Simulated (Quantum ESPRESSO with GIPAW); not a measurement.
**C (Diamond): NMR parameters from first principles**

Wanted: NMR shieldings for each site of C (Diamond).

**The experiment to be reproduced.** 13C isotropic shift 37 ppm, in “Large Room Temperature Bulk DNP of 13C via P1 Centers in Diamond” (2022; PMC9589901). Shifts are on the scales named with the reference lines below.

Method: DFT, PBEsol, plane-wave PAW (pslibrary 1.0.0 recipes), scalar-relativistic, GIPAW; a patched development version of the program, in Quantum ESPRESSO with GIPAW 8.0dev (patched build).

This is a report of a sequence of runs, with most program output left out.

## 1. The starting structure

It takes space group Fd-3m (No. 227, cubic). The conventional cell has a = 3.567 Å, b = 3.567 Å, c = 3.567 Å, α = 90.00°, β = 90.00°, γ = 90.00°. C has 4 C at 1.54 Å nearest.

The cell is an entry of the Crystallography Open Database.

## 2. Self-consistent run

GIPAW is a response on top of the ground state, so the wavefunctions come first. Their errors pass straight into the induced current, hence the tight threshold. No empty states are asked for: the response is solved without them. The mesh has a spacing of 0.34 Å⁻¹ at most. The PAW files were made with ld1.x from the pslibrary 1.0.0 recipes, with GIPAW reconstruction switched on.

Input file scf.in:

```
&control
  calculation = 'scf'
  prefix = 'x'
  outdir = './tmp/'
  pseudo_dir = './'
/
&system
  ibrav = 0
  nat = 2
  ntyp = 1
  ecutwfc = 55
  ecutrho = 330
  nbnd = 4
/
&electrons
  conv_thr = 1.0d-10
  mixing_beta = 0.7
  electron_maxstep = 100
/
ATOMIC_SPECIES
  C 12.011 C.pbesol-n-kjpaw_psl.1.0.0-gipaw.UPF
CELL_PARAMETERS angstrom
  0.00000000 1.78337000 1.78337000
  1.78337000 0.00000000 1.78337000
  1.78337000 1.78337000 0.00000000
ATOMIC_POSITIONS crystal
  C 0.75000000 0.75000000 0.75000000
  C 0.50000000 0.50000000 0.50000000
K_POINTS automatic
  9 9 9 0 0 0
```

On the command line:

```console
> mpirun -np 4 pw.x -nk 4 -in scf.in > scf.out
```

It took 1.6 s on 4 MPI ranks of Arm Neoverse V1, shared host; peak memory 0.2 GiB; 6.2 s of CPU time.

It converged in 8 cycles to an estimated accuracy of 3e-11 Ry, on 35 irreducible k-points.

## 3. Magnetic response

A uniform field breaks periodicity, so gipaw.x applies it as a wave of small q and takes the limit. It solves for the first-order states, builds the induced current and gets the field at each nucleus by Biot–Savart; the PAW spheres add what the smooth waves miss near the nuclei. pawproj makes the reconstruction use the PAW data sets' own projectors.

Input file nmr.in:

```
&inputgipaw
  job = 'nmr'
  prefix = 'x'
  tmp_dir = './tmp/'
  restart_mode = 'from_scratch'
  verbosity = 'low'
  q_gipaw = 0.01
  spline_ps = .true.
  conv_threshold = 1.0d-11
  use_nmr_macroscopic_shape = .false.
  pawproj(1) = .true.
/
```

On the command line:

```console
> mpirun -np 4 gipaw.x -in nmr.in > nmr.out
```

It took 13 s on 4 MPI ranks; peak memory 0.19 GiB; 50 s of CPU time.

The f-sum rule is met to 0.0080 of 7.9 (0.1 %). Converged shieldings require that this miss be small, but a small miss does not prove them.

From the symmetric part of each tensor, with principal values σ11 ≤ σ22 ≤ σ33: σ_iso is their mean, the span is σ33 − σ11 and the skew 3(σ_iso − σ22)/span. (gipaw.x prints an anisotropy in another convention.)

```
site  atom no.  atoms in cell  σ_iso (ppm)  span (ppm)  skew
   C         1              2        125.2         0.0     -
```

The macroscopic shape term is switched off. For a spherical sample the valence susceptibility of this run would add about 14 ppm to every site, a rough estimate, since the susceptibility converges slowly and lacks part of the PAW terms. Differences within the crystal don't depend on it, but shieldings of different compounds can't be compared to better than about that much without it.

C sits on cubic site symmetry, where the tensor must be isotropic.

## 4. NMR parameters by site

A shielding is counted from the bare nucleus and a shift from a reference compound, with the opposite sign. Here the reference is a mean over several measured solids, with the slope held at one.

To turn shieldings into shifts, lines fitted to measured solids are used. 13C: δ = (162.3 − σ), zero at TMS, fitted to 4 measured values, from Li2CO3, MgCO3, Na2CO3 and SiC, with a scatter of 0.94 ppm r.m.s. (this compound left out), on σ without the shape term. Kinds of site that fitted badly were split off after the misses were seen, so the scatter is that of the points kept.

Covalently bonded atoms count as neighbours within 1.18 times the sum of their radii. Otherwise a cation's neighbours lie within 1.2 times its shortest bond (1.3 for large cations, each anion's radius taken off where they differ), and an anion's are the cations that count it.

```
site  atom no.  atoms in cell    surroundings  bonds (Å)  δ_iso (ppm)
   C         1              2  4 C neighbours      1.544         37.0
```

Simulated spectrum, 13C static powder, 14.1 T (151.0 MHz), lines broadened by 0.8 ppm; rigid lattice, with dipolar and J couplings left out: a single narrow line at 37.1 ppm.

## 5. What the settings change

Each row names what was changed: another mesh tests the sampling of the zone; another functional shows how far the paramagnetic term hangs on the exchange-correlation form; another cutoff tests the basis.

Changes of σ_iso (ppm) against the run above (PBEsol, cutoffs 55 and 330 Ry, mesh 9×9×9, 56 s). Times are CPU times of pw.x and gipaw.x together, on 4 MPI ranks of Arm Neoverse V1, shared host; on a shared host they are rough.

```
                  run  CPU time  f-sum miss     C
        mesh 11×11×11      83 s      0.0016  -0.1
                  PBE      51 s      0.0074  -1.6
cutoffs 45 and 330 Ry      52 s      0.0068  +0.1
```

The largest move is -1.6 ppm, on C, from PBE.

## 6. Calculated and measured

```
                 quantity  site  measured  calculated  difference
13C isotropic shift (ppm)     C        37        37.0        +0.0
```

## 7. What came out

| Property | Result |
| --- | --- |
| 13C shift | 37.0 ppm |

13C has one site (4 C neighbours), with isotropic shift 37.0 ppm. Verdict on the shifts: 13C good, missed by 0.044 ppm at most, within the scatter of its line. Going to mesh 11×11×11 changes no isotropic shielding by more than 0.14 ppm, so the main run is converged in that respect. A higher cutoff was not carried through on these files. The largest change with the functional is 1.6 ppm in absolute shielding; part of that drops out once each functional has its own reference line. This build of gipaw.x prints that it is not audited and that its numbers are no references by themselves. It also reports spline_ps as false although the input sets it; why was not traced.

[Logs are printed without paths, hosts, clocks, repeated set-up lines and the standing remarks that a program may print on its own settings, such as how far it seeks lower states.]

[Hosts, paths, dates, database ids (printed as entryN), source tags and the programs' standing remarks are cut or masked in the printed files.]

[Where no reference line passes its bar on scatter, no shift is given, so a measured shift of this compound may stand uncompared.]
